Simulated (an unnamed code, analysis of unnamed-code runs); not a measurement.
**V_H in AlH3 (R-3c), charge 0**

How does the lattice of AlH3 (R-3c) respond to V_H at charge 0, and which states lie at the filling edge? The model is a cell of 64 host atoms with 1 H taken out.

Method: plane-wave PAW DFT, r2SCAN; relaxation and single points of a defect supercell, in the unnamed code.

### Step 1. Set-up

The cell holds 63 atoms: 16 Al and 47 H. Cell: a = 9.364 Å, b = 9.364 Å, c = 9.364 Å, α = 56.5°, β = 56.5°, γ = 56.5°. It derives from AlH3 (space group R-3c). Nearest the centre at fractional (0.375, 0.561, 0.689): Al57 at 1.71 Å, Al25 at 1.71 Å, H13 at 2.41 Å, H30 at 2.41 Å, H23 at 2.41 Å, H28 at 2.41 Å, H42 at 2.42 Å, H31 at 2.42 Å.

Screening for the image-charge correction: ε∞ = (4.62, 4.62, 4.82), ε0 = (11.29, 11.29, 13.67), computed on the host (DFPT, PBEsol, on the r2SCAN cell), and a cell off the functional's own equilibrium shifts the ionic part.

The cell's shortest repeat is 8.9 Å.

The total moment is held at 1 μB.

### Step 2. Geometry, r2SCAN

Each atom starts 0.05 Å or so off its site in a random direction: a symmetric start keeps its symmetry, and would miss off-centre moves and Jahn–Teller distortions. Forces are taken at the zone centre alone. The electron count is odd, so at least one spin is unpaired; this run locks the moment at 1 μB.

Contents of q0_M1.relax_smeared/input.yaml:

```yaml
crystal:
  lattice:
    - [4.43282735, 2.5592941, 7.84086127]
    - [-4.43282735, 2.5592941, 7.84086127]
    - [0.0, -5.11858809, 7.8408613]
  atoms:
    - { symbol: Al, position: [0.25, 0.25, 0.25] }
    - { symbol: Al, position: [0.0, 0.0, 0.0] }
    - { symbol: H, position: [0.18866411, 0.375, 0.06133589] }
    - { symbol: H, position: [0.375, 0.06133589, 0.18866411] }
    - { symbol: H, position: [0.43866411, 0.31133589, 0.125] }
    - { symbol: H, position: [0.125, 0.43866411, 0.31133589] }
    - { symbol: H, position: [0.31133589, 0.125, 0.43866411] }
    - { symbol: H, position: [0.06133589, 0.18866411, 0.375] }
    - { symbol: Al, position: [0.25, 0.25, 0.75] }
    - { symbol: Al, position: [0.0, 0.0, 0.5] }
    - { symbol: H, position: [0.18866411, 0.375, 0.56133589] }
    - { symbol: H, position: [0.375, 0.06133589, 0.68866411] }
    - { symbol: H, position: [0.43866411, 0.31133589, 0.625] }
    - { symbol: H, position: [0.125, 0.43866411, 0.81133589] }
    - { symbol: H, position: [0.31133589, 0.125, 0.93866411] }
    - { symbol: H, position: [0.06133589, 0.18866411, 0.875] }
    - { symbol: Al, position: [0.25, 0.75, 0.25] }
    - { symbol: Al, position: [0.0, 0.5, 0.0] }
    - { symbol: H, position: [0.18866411, 0.875, 0.06133589] }
    - { symbol: H, position: [0.375, 0.56133589, 0.18866411] }
    - { symbol: H, position: [0.43866411, 0.81133589, 0.125] }
    - { symbol: H, position: [0.125, 0.93866411, 0.31133589] }
    - { symbol: H, position: [0.31133589, 0.625, 0.43866411] }
    - { symbol: H, position: [0.06133589, 0.68866411, 0.375] }
    - { symbol: Al, position: [0.25, 0.75, 0.75] }
    - { symbol: Al, position: [0.0, 0.5, 0.5] }
    - { symbol: H, position: [0.18866411, 0.875, 0.56133589] }
    - { symbol: H, position: [0.43866411, 0.81133589, 0.625] }
    - { symbol: H, position: [0.125, 0.93866411, 0.81133589] }
    - { symbol: H, position: [0.31133589, 0.625, 0.93866411] }
    - { symbol: H, position: [0.06133589, 0.68866411, 0.875] }
    - { symbol: Al, position: [0.75, 0.25, 0.25] }
    - { symbol: Al, position: [0.5, 0.0, 0.0] }
    - { symbol: H, position: [0.68866411, 0.375, 0.06133589] }
    - { symbol: H, position: [0.875, 0.06133589, 0.18866411] }
    - { symbol: H, position: [0.93866411, 0.31133589, 0.125] }
    - { symbol: H, position: [0.625, 0.43866411, 0.31133589] }
    - { symbol: H, position: [0.81133589, 0.125, 0.43866411] }
    - { symbol: H, position: [0.56133589, 0.18866411, 0.375] }
    - { symbol: Al, position: [0.75, 0.25, 0.75] }
    - { symbol: Al, position: [0.5, 0.0, 0.5] }
    - { symbol: H, position: [0.68866411, 0.375, 0.56133589] }
    - { symbol: H, position: [0.875, 0.06133589, 0.68866411] }
    - { symbol: H, position: [0.93866411, 0.31133589, 0.625] }
    - { symbol: H, position: [0.625, 0.43866411, 0.81133589] }
    - { symbol: H, position: [0.81133589, 0.125, 0.93866411] }
    - { symbol: H, position: [0.56133589, 0.18866411, 0.875] }
    - { symbol: Al, position: [0.75, 0.75, 0.25] }
    - { symbol: Al, position: [0.5, 0.5, 0.0] }
    - { symbol: H, position: [0.68866411, 0.875, 0.06133589] }
    - { symbol: H, position: [0.875, 0.56133589, 0.18866411] }
    - { symbol: H, position: [0.93866411, 0.81133589, 0.125] }
    - { symbol: H, position: [0.625, 0.93866411, 0.31133589] }
    - { symbol: H, position: [0.81133589, 0.625, 0.43866411] }
    - { symbol: H, position: [0.56133589, 0.68866411, 0.375] }
    - { symbol: Al, position: [0.75, 0.75, 0.75] }
    - { symbol: Al, position: [0.5, 0.5, 0.5] }
    - { symbol: H, position: [0.68866411, 0.875, 0.56133589] }
    - { symbol: H, position: [0.875, 0.56133589, 0.68866411] }
    - { symbol: H, position: [0.93866411, 0.81133589, 0.625] }
    - { symbol: H, position: [0.625, 0.93866411, 0.81133589] }
    - { symbol: H, position: [0.81133589, 0.625, 0.93866411] }
    - { symbol: H, position: [0.56133589, 0.68866411, 0.875] }
  host:
    repeats: [2, 2, 2]
    atoms:
      - { symbol: Al, position: [0.5, 0.5, 0.5] }
      - { symbol: Al, position: [0.0, 0.0, 0.0] }
      # ... 6 more atoms of the perfect host
basis:
  ecutwfc: 500
  xc_grid: 2
hamiltonian:
  xc: r2scan
kpoints:
  mp_grid: { grid: [1, 1, 1] }
magnetization:
  spin_polarized: true
  initial_magnetization: 1
  spin_locking: { lock_magnetization: hard }
scf:
  occupations: { method: fermi_dirac, width: 0.01 }
  max_iter: 60
output:
  forces: true
  charged_corrections:
    epsilon: [4.62, 4.62, 4.82]
    static_epsilon: [11.29, 11.29, 13.67]
    defect_position: [0.375, 0.561336, 0.688664]
relax:
  f_tol: 0.01
  max_steps: 80
  random_displacement: { amplitude: 0.05, seed: 8959 }
checkpoint:
  write: "../q0_M1.relax_smeared.run"
  compress: false
  write_wavefunctions: true
  write_every: 100000
```

On the command line:

```
$ dft run input.yaml --threads 4 --pin off --max-ram 7536MiB --backend cpu --events-out ev --progress --plain --runs-dir out
```

Numbers of over 12 decimals in the logs are rounded to 6 here.

What it wrote:

```text
[... repeated set-up lines and file paths are left out, and long positions are rounded to six places ...]
Warning: This run holds its total moment fixed (magnetization.spin_locking.lock_magnetization: hard) and mixes its density by anderson or broyden (scf.mixing.algorithm, typed or taken by auto). [...]
Engine: dft, aarch64-unknown-linux-gnu
Pseudopotentials: kind: paw
Pseudopotential: Al, paw, valence charge 3, recommended cutoff 500 eV (meta_gga), Al.paw
Pseudopotential: H, paw, valence charge 1, recommended cutoff 500 eV (meta_gga), H.paw
Functional definition: r2SCAN
  parameter k0 = 0.174
  parameter k1 = 0.065
  parameter a1 = 4.9479
  exchange = r2scan_x(k0 = k0, k1 = k1, a1 = a1)
  correlation = r2scan_c
Crystal: 63 atoms, lattice volume = 533.723 Å³
Basis set: ecut = 500 eV, 13541 PW (Γ), exchange–correlation on 144×144×144 points (8 copies of the dense FFT grid, shifted against one another)
Bands: 111, of which v1, the nominal top of the filled ones, is band 48 counted from 1 (47 counted from 0)
Symmetry: 1 space group operations
k-points: 1
Non-local potential: Al, projectors of the file, l = 0: 2, l = 1: 2, l = 2: 1
Non-local potential: H, projectors of the file, l = 0: 2, l = 1: 1
PAW form: soft (Blöchl's): semilocal exchange-correlation on the pseudo side does not see the compensation charge
PAW frozen core: Al, regenerated for the run's functional (the file was generated under x = pbe(κ = 0.804, μ = 0.219515), c = pbe(β = 0.066725))
PAW one-centre angular grid: Al, 302 points (default); XC on 160 Gauss nodes
PAW one-centre angular grid: H, 302 points (default); XC on 160 Gauss nodes
Initial density: superposition of atomic densities (chi_scale 0.1, normalization cell, long waves kept (reshape's long-wave potential 0.02 eV rms))
Starting moments: Σ|m| = 1 μB on 63 of 63 sites
Initial wavefunctions: pseudopotential atomic-orbital guess
Functional: x = r2scan, c = r2scan; τ floored in thin density (d = 2e-4 eV/Å³)
SCF iter   1: F=—  HF=-9401.206034 eV  |F-HF|=—  |Δ(HF+E_count)|=         —  Δρ=4.64e-2 (↑4.47e-2 ↓4.64e-2)  dr2=3.59e1  dr2_τ=9.04e-2  dr2_m=8.05e-3  M=1.000 μB ∫|m|=1.007 μB  β_m=1.20  ethr=3.10e-3  ⟨swp⟩=6.0  Hψ=1112  notcnv=0  defer=60
preconditioner: auto → Resta (q_TF=auto, 2.046 Å⁻¹)  ε∞=2.6  [insulator: Δε(μ)=0.469 eV  Ē_g=12.491 eV  σ=0.010 eV  W_gap=1.00  n_scr=70 (ndim 8)  ℏωp=15.7 eV  f_vac=0.000  D(μ)=0.00/eV (n_scr^D=0)  ε∞_Penn≈2.6]
spin=Collinear: Resta preconditioning applied to the charge; magnetization (m = ρ↑ − ρ↓) channel mixes plain (no charge-response kernel on spin).
SCF iter   2: F=—  HF=-9398.223780 eV  |F-HF|=—  |Δ(HF+E_count)|=    2.98e0  Δρ=3.25e-2 (↑3.21e-2 ↓3.25e-2)  dr2=1.81e1  dr2_τ=8.60e-2  dr2_m=1.66e-3  M=1.000 μB ∫|m|=1.122 μB  β_m=1.20  ethr=3.10e-3  ⟨swp⟩=2.5  Hψ=318  notcnv=0  defer=112  κ⁻¹=1.0e0(r=1)
SCF iter   3: F=—  HF=-9396.782850 eV  |F-HF|=—  |Δ(HF+E_count)|=    1.44e0  Δρ=7.23e-3 (↑7.23e-3 ↓4.24e-3)  dr2=1.72e0  dr2_τ=3.89e-3  dr2_m=4.69e-2  M=1.000 μB ∫|m|=1.226 μB  β_m=1.20  ethr=3.10e-3  ⟨swp⟩=3.0  Hψ=236  notcnv=0  defer=112  κ⁻¹=5.2e-3(r=2)
SCF iter   4: F=—  HF=-9396.871871 eV  |F-HF|=—  |Δ(HF+E_count)|=   8.90e-2  Δρ=6.65e-3 (↑6.65e-3 ↓3.98e-3)  dr2=1.52e0  dr2_τ=3.26e-3  dr2_m=3.26e-2  M=1.000 μB ∫|m|=1.198 μB  β_m=1.20  ethr=1.81e-3  ⟨swp⟩=1.5  Hψ=257  notcnv=0  defer=112  κ⁻¹=2.8e-4(r=3)
SCF iter   5: F=—  HF=-9396.616035 eV  |F-HF|=—  |Δ(HF+E_count)|=   2.56e-1  Δρ=2.41e-3 (↑2.41e-3 ↓2.25e-3)  dr2=1.67e-1  dr2_τ=7.25e-2  dr2_m=4.34e-3  M=1.000 μB ∫|m|=1.105 μB  β_m=1.20  ethr=1.60e-3  ⟨swp⟩=3.0  Hψ=206  notcnv=0  defer=112  κ⁻¹=6.9e-5(r=4)
SCF iter   6: F=—  HF=-9396.723397 eV  |F-HF|=—  |Δ(HF+E_count)|=   1.07e-1  Δρ=1.51e-3 (↑1.51e-3 ↓1.42e-3)  dr2=5.42e-2  dr2_τ=4.14e-4  dr2_m=9.35e-4  M=1.000 μB ∫|m|=1.093 μB  β_m=1.20  ethr=1.76e-4  ⟨swp⟩=3.0  Hψ=363  notcnv=0  defer=112  κ⁻¹=6.9e-5(r=5)
SCF iter   7: F=—  HF=-9396.724608 eV  |F-HF|=—  |Δ(HF+E_count)|=   1.21e-3  Δρ=8.41e-4 (↑8.41e-4 ↓7.45e-4)  dr2=1.09e-2  dr2_τ=1.14e-4  dr2_m=2.84e-4  M=1.000 μB ∫|m|=1.088 μB  β_m=1.20  ethr=5.71e-5  ⟨swp⟩=2.5  Hψ=199  notcnv=0  defer=112  κ⁻¹=4.7e-5(r=6)
SCF iter   8: F=—  HF=-9396.727307 eV  |F-HF|=—  |Δ(HF+E_count)|=   2.70e-3  Δρ=4.21e-4 (↑4.10e-4 ↓4.21e-4)  dr2=3.44e-3  dr2_τ=1.98e-5  dr2_m=1.07e-4  M=1.000 μB ∫|m|=1.090 μB  β_m=1.20  ethr=1.15e-5  ⟨swp⟩=2.5  Hψ=278  notcnv=0  defer=112  κ⁻¹=2.4e-5(r=7)
SCF iter   9: F=—  HF=-9396.727824 eV  |F-HF|=—  |Δ(HF+E_count)|=   5.16e-4  Δρ=1.83e-4 (↑1.22e-4 ↓1.83e-4)  dr2=2.36e-4  dr2_τ=1.51e-6  dr2_m=6.15e-5  M=1.000 μB ∫|m|=1.089 μB  β_m=1.20  ethr=3.62e-6  ⟨swp⟩=2.5  Hψ=219  notcnv=0  defer=112  κ⁻¹=1.6e-5(r=8)
SCF iter  10: F=—  HF=-9396.728244 eV  |F-HF|=—  |Δ(HF+E_count)|=   4.21e-4  Δρ=7.78e-5 (↑7.78e-5 ↓7.22e-5)  dr2=1.39e-4  dr2_τ=5.25e-7  dr2_m=5.10e-6  M=1.000 μB ∫|m|=1.090 μB  β_m=1.20  ethr=2.49e-7  ⟨swp⟩=2.5  Hψ=270  notcnv=0  defer=112  κ⁻¹=1.3e-6(r=8)
SCF iter  11: F=—  HF=-9396.728281 eV  |F-HF|=—  |Δ(HF+E_count)|=   3.72e-5  Δρ=2.90e-5 (↑2.90e-5 ↓2.71e-5)  dr2=1.38e-5  dr2_τ=6.97e-8  dr2_m=5.16e-7  M=1.000 μB ∫|m|=1.090 μB  β_m=1.20  ethr=1.46e-7  ⟨swp⟩=2.0  Hψ=207  notcnv=0  defer=112  κ⁻¹=8.2e-6(r=8)
SCF iter  12: F=—  HF=-9396.728295 eV  |F-HF|=—  |Δ(HF+E_count)|=   1.35e-5  Δρ=1.72e-5 (↑1.72e-5 ↓1.37e-5)  dr2=4.58e-6  dr2_τ=2.09e-8  dr2_m=1.85e-7  M=1.000 μB ∫|m|=1.089 μB  β_m=1.20  ethr=1.45e-8  ⟨swp⟩=2.0  Hψ=203  notcnv=0  defer=112  κ⁻¹=1.9e-6(r=8)
SCF iter  13: F=—  HF=-9396.728298 eV  |F-HF|=—  |Δ(HF+E_count)|=   3.61e-6  Δρ=6.64e-6 (↑6.64e-6 ↓5.58e-6)  dr2=6.61e-7  dr2_τ=4.48e-9  dr2_m=1.90e-8  M=1.000 μB ∫|m|=1.089 μB  β_m=1.20  ethr=2.63e-9  ⟨swp⟩=3.5  Hψ=421  notcnv=0  κ⁻¹=6.3e-6(r=8)
SCF iter  14: F=-9396.728299 eV  HF=-9396.728299 eV  |F-HF|=3.49e-8  |Δ(HF+E_count)|=   5.06e-7  Δρ=2.30e-6 (↑2.30e-6 ↓2.16e-6)  dr2=9.26e-8  dr2_τ=6.32e-10  dr2_m=1.67e-9  M=1.000 μB ∫|m|=1.089 μB  ethr=6.95e-10  ⟨swp⟩=3.0  Hψ=403  notcnv=0
SCF 1 converged in 14 iterations: F = -9396.728299 eV  dr2 = 9.26e-8
  greatest PAW one-centre occupation: 0.402 electrons in one spin orbital (limit 2), on the Al atom at site 56 (counted from 0), in its partial waves of l = 0
relax step   1: F+E_penalty+E_count = -9396.72829879 eV  Δ(F+E_penalty+E_count) = +0.000e0 eV  max|allowed force component| = 1.057e0 eV/Å  Δτ_max = 0.0000 Å  (14 SCF iters, dr2 threshold 2.50e-6 eV, accepted)
[... the SCF cycles and remarks between the steps are left out from here to the last step ...]
relax step   2: F+E_penalty+E_count = -9397.36405056 eV  Δ(F+E_penalty+E_count) = -6.358e-1 eV  max|allowed force component| = 3.208e-1 eV/Å  Δτ_max = 0.1067 Å  (8 SCF iters, dr2 threshold 6.98e-5 eV, accepted)
relax step   3: F+E_penalty+E_count = -9397.46287389 eV  Δ(F+E_penalty+E_count) = -9.882e-2 eV  max|allowed force component| = 6.696e-2 eV/Å  Δτ_max = 0.0617 Å  (8 SCF iters, dr2 threshold 6.43e-6 eV, accepted)
relax step   4: F+E_penalty+E_count = -9397.46822758 eV  Δ(F+E_penalty+E_count) = -5.354e-3 eV  max|allowed force component| = 7.268e-3 eV/Å  Δτ_max = 0.0171 Å  (8 SCF iters, dr2 threshold 2.80e-7 eV, accepted)
iter 1 solved again at ethr=7.07e-12 eV; its pass at ethr=3.10e-3 eV (dr2=6.72e-9 eV) is discarded
SCF iter   1: F=—  HF=-9397.468228 eV  |F-HF|=—  |Δ(HF+E_count)|=         —  Δρ=7.36e-7 (↑7.08e-7 ↓7.36e-7)  dr2=6.70e-9  dr2_τ=6.04e-11  dr2_m=2.55e-10  M=1.000 μB ∫|m|=1.096 μB  β_m=1.20  ethr=7.07e-12  ⟨swp⟩=1.0  Hψ=620  notcnv=0  defer=112
SCF iter   2: F=-9397.468228 eV  HF=-9397.468228 eV  |F-HF|=3.10e-9  |Δ(HF+E_count)|=  9.35e-10  Δρ=5.19e-7 (↑5.02e-7 ↓5.19e-7)  dr2=3.57e-9  dr2_τ=2.92e-11  dr2_m=1.77e-11  M=1.000 μB ∫|m|=1.096 μB  ethr=7.05e-12  ⟨swp⟩=2.5  Hψ=326  notcnv=0
SCF 5 converged in 2 iterations: F = -9397.468228 eV  dr2 = 3.57e-9
relax step   5: F+E_penalty+E_count = -9397.46822758 eV  Δ(F+E_penalty+E_count) = -1.251e-9 eV  max|allowed force component| = 7.276e-3 eV/Å  Δτ_max = 0.0000 Å  (2 SCF iters, accepted)
NSCF: frozen V_eff on 1 k-points
the band table was solved once a step of the walk had ended and its energy, with any forces and stress, was formed, with the checks that follow a solve (1406 applications of the Hamiltonian). They found nothing against the state; [...]
iter 1 solved again at ethr=3.76e-12 eV; its pass at ethr=3.10e-3 eV (dr2=3.57e-9 eV) is discarded
SCF iter   1: F=—  HF=-9397.468228 eV  |F-HF|=—  |Δ(HF+E_count)|=         —  Δρ=5.19e-7 (↑5.02e-7 ↓5.19e-7)  dr2=3.56e-9  dr2_τ=2.92e-11  dr2_m=1.79e-11  M=1.000 μB ∫|m|=1.096 μB  β_m=1.20  ethr=3.76e-12  ⟨swp⟩=1.0  Hψ=620  notcnv=0
SCF iter   2: F=-9397.468228 eV  HF=-9397.468228 eV  |F-HF|=2.04e-9  |Δ(HF+E_count)|=   1.47e-9  Δρ=3.77e-7 (↑3.75e-7 ↓3.77e-7)  dr2=1.94e-9  dr2_τ=1.60e-11  dr2_m=1.30e-12  M=1.000 μB ∫|m|=1.096 μB  ethr=3.74e-12  ⟨swp⟩=2.0  Hψ=325  notcnv=0
SCF 6 converged in 2 iterations: F = -9397.468228 eV  dr2 = 1.94e-9
NSCF: frozen V_eff on 1 k-points
the band table was solved once a step of the walk had ended and its energy, with any forces and stress, was formed, with the checks that follow a solve (902 applications of the Hamiltonian). They found nothing against the state; [...]
SCF converged after 2 iterations
Stability not checked: this state was not tested for a lower state beside it, because the mixer in use, unlike msr1, does not test its closes by its own steps (another_mixer; see scf.mixing.algorithm and scf.lower_state_search)
Magnetization: 1.0000 μB (48.0000 up, 47.0000 down)
Absolute magnetization: 1.1046 μB (∫|ρ↑−ρ↓|, with the PAW one-centre terms)
Spin contamination: 0.0034 ħ² per cell (⟨S²⟩ above its minimum at these occupations)
Per-site moments (μB) at R_I (Å): [(9.133084263734195e-5, 0.709128), (0.000100927, 0.706237), (0.000729323, 0.709128), [... 60 left out ...]
Free energy (F): -9397.468228 eV
Harris-Foulkes:  -9397.468228 eV  (|F-HF|=2.04e-9)
Internal energy: -9397.468228 eV  (E = F + TS)
E sigma→0 (E₀):  -9397.468228 eV
Fermi energy:    3.390090 (↑ 3.390144, ↓ 2.340285) eV
--- Per-component energies (eV) ---
  E_band       = -219.560456
  E_kinetic    = 1065.376304
  E_local      = -734.103787  (includes V_loc(G=0)·N_el)
  E_nonlocal   = 212.427363
  E_hartree    = 194.698102
  E_xc         = -1030.804800
  E_vxc        = -1111.057646  (∫ρ·V_xc dr)
  E_paw        = -7594.217359  (= ΣΔE_a)
  E_vpaw       = -87.079373  (= ΣTr[D̂ρ^β])
  E_aug_tail   = -0.022617  (compensation charges beyond the density's cutoff)
  E_vtau       = 45.503091  (kinetic-family band-sum trace: ∫τ·v_τ [+ j·A + Jᵃ·Aᵃ] dr)
  E_ewald      = -1509.859704
  E_core_change = -0.961729  (= ΣΔE_core)
  E_smearing   = -0.000000  (= −TS)
  E_closure    = 0.000000  (closes the sum)
  Σ components = -9397.468228   (vs F -9397.468228, Δ=0.00e0)
--- Forces (eV/Å), atoms counted from 1 ---
  atom   1  Al    -0.00219840    -0.00463666    -0.00610560
  atom   2  Al     0.00000468    -0.00123057    -0.00147357
  [... 10 atoms left out ...]
  atom  13  H     -0.00073491    -0.00125124    -0.00497758
  [... 9 atoms left out ...]
  atom  23  H      0.00171134     0.00107086     0.00075090
  [... 1 atom left out ...]
  atom  25  Al     0.00178657     0.00696396    -0.00111354
  [... 1 atom left out ...]
  atom  27  H     -0.00172759    -0.00062223    -0.00015627
  atom  28  H     -0.00319430     0.00179339     0.00180704
  [... 1 atom left out ...]
  atom  30  H      0.00030077     0.00017887     0.00567564
  atom  31  H     -0.00200420    -0.00728174    -0.00209646
  [... 10 atoms left out ...]
  atom  42  H      0.00200169    -0.00170606     0.00084901
  [... 12 atoms left out ...]
  atom  55  H      0.00133747     0.00000079    -0.00235731
  [... 1 atom left out ...]
  atom  57  Al    -0.00132442    -0.00268926     0.00106534
  [... 6 atoms left out ...]
  max |Σ_I F_I| component: 3.04e-4 eV/Å
--- Band table (eV) ---
  k-point 0 ↑: bands = ["-8.0283", "-5.8659", "-5.8258", "-5.6090", [... 103 left out ...] "12.5805", "13.0091", "13.1168", "13.6289"]
  k-point 0 ↓: bands = ["-7.9934", "-5.8459", "-5.8014", "-5.5823", [... 103 left out ...] "12.6333", "13.1371", "13.1948", "13.6671"]
--- Relaxed structure (5 steps of the walk, 5 accepted, 0 SCFs on fresh bases) ---
  F+E_penalty+E_count = -9397.46822758 eV   max|allowed force component| = 7.276e-3 eV/Å
  atoms:
    - { symbol: Al, position: [0.249909, 0.249287, 0.250560] }
    - { symbol: Al, position: [0.000876, -0.001906, -0.000104] }
    [... 10 atoms left out ...]
    - { symbol: H, position: [0.436727, 0.312815, 0.633427] }
    [... 9 atoms left out ...]
    - { symbol: H, position: [0.301785, 0.628666, 0.445519] }
    [... 1 atom left out ...]
    - { symbol: Al, position: [0.254027, 0.747313, 0.744800] }
    [... 1 atom left out ...]
    - { symbol: H, position: [0.192947, 0.873697, 0.553967] }
    - { symbol: H, position: [0.447197, 0.804404, 0.621497] }
    [... 1 atom left out ...]
    - { symbol: H, position: [0.312179, 0.616497, 0.937399] }
    - { symbol: H, position: [0.062646, 0.687452, 0.870259] }
    [... 10 atoms left out ...]
    - { symbol: H, position: [0.686410, 0.379717, 0.562500] }
    [... 12 atoms left out ...]
    - { symbol: H, position: [0.555996, 0.696216, 0.376342] }
    [... 1 atom left out ...]
    - { symbol: Al, position: [0.494882, 0.505442, 0.502718] }
    [... 6 atoms left out ...]
```

Run time: 46 s. Hardware: 4 threads of Arm Neoverse V2, shared host; peak memory 1.1 GiB.

The steps of the relaxation:

```tsv
step	energy less that of the first step (eV)	largest force component (eV/Å)
1	0.0000	1.0569
2	-0.6358	0.3208
3	-0.7346	0.0670
4	-0.7399	0.0073
5	-0.7399	0.0073
```

The atoms that moved most (Å, from the sites as typed, ahead of the random displacement, the mean shift of all atoms taken out):

```tsv
atom	dx	dy	dz	length
H30	0.043	-0.010	-0.066	0.080
H13	-0.014	-0.041	0.066	0.079
H28	0.070	0.025	-0.011	0.075
H23	-0.057	-0.047	0.011	0.075
H55	-0.056	0.002	0.032	0.064
H27	0.026	0.048	-0.031	0.063
H22	-0.040	0.041	-0.017	0.060
H53	-0.016	0.055	0.017	0.060
```

The largest force component ends at 0.0073 eV/Å, within the tolerance of 0.01 eV/Å. The energy fell by 0.74 eV, counted from the randomly displaced start.

The atoms nearest to the centre after the run:

```tsv
atom	distance (Å)
Al57	1.663
Al25	1.664
H30	2.349
H13	2.352
H28	2.384
H23	2.390
H42	2.395
H31	2.399
H55	2.416
H27	2.419
```

(Part 1 of 2 ends here.)

[Logs are printed without paths, hosts, clocks, repeated set-up lines and the standing remarks that a program may print on its own settings, such as how far it seeks lower states.]

[Hosts, paths, dates, database ids (printed as entryN), source tags and the programs' standing remarks are cut or masked in the printed files.]

[A defect's name tells the site on which it was built; relaxed atoms can leave that site.]

[For some hosts the program warned that the k-mesh of the response run may be too coarse for force constants and the static dielectric constant; such warnings are not shown here.]
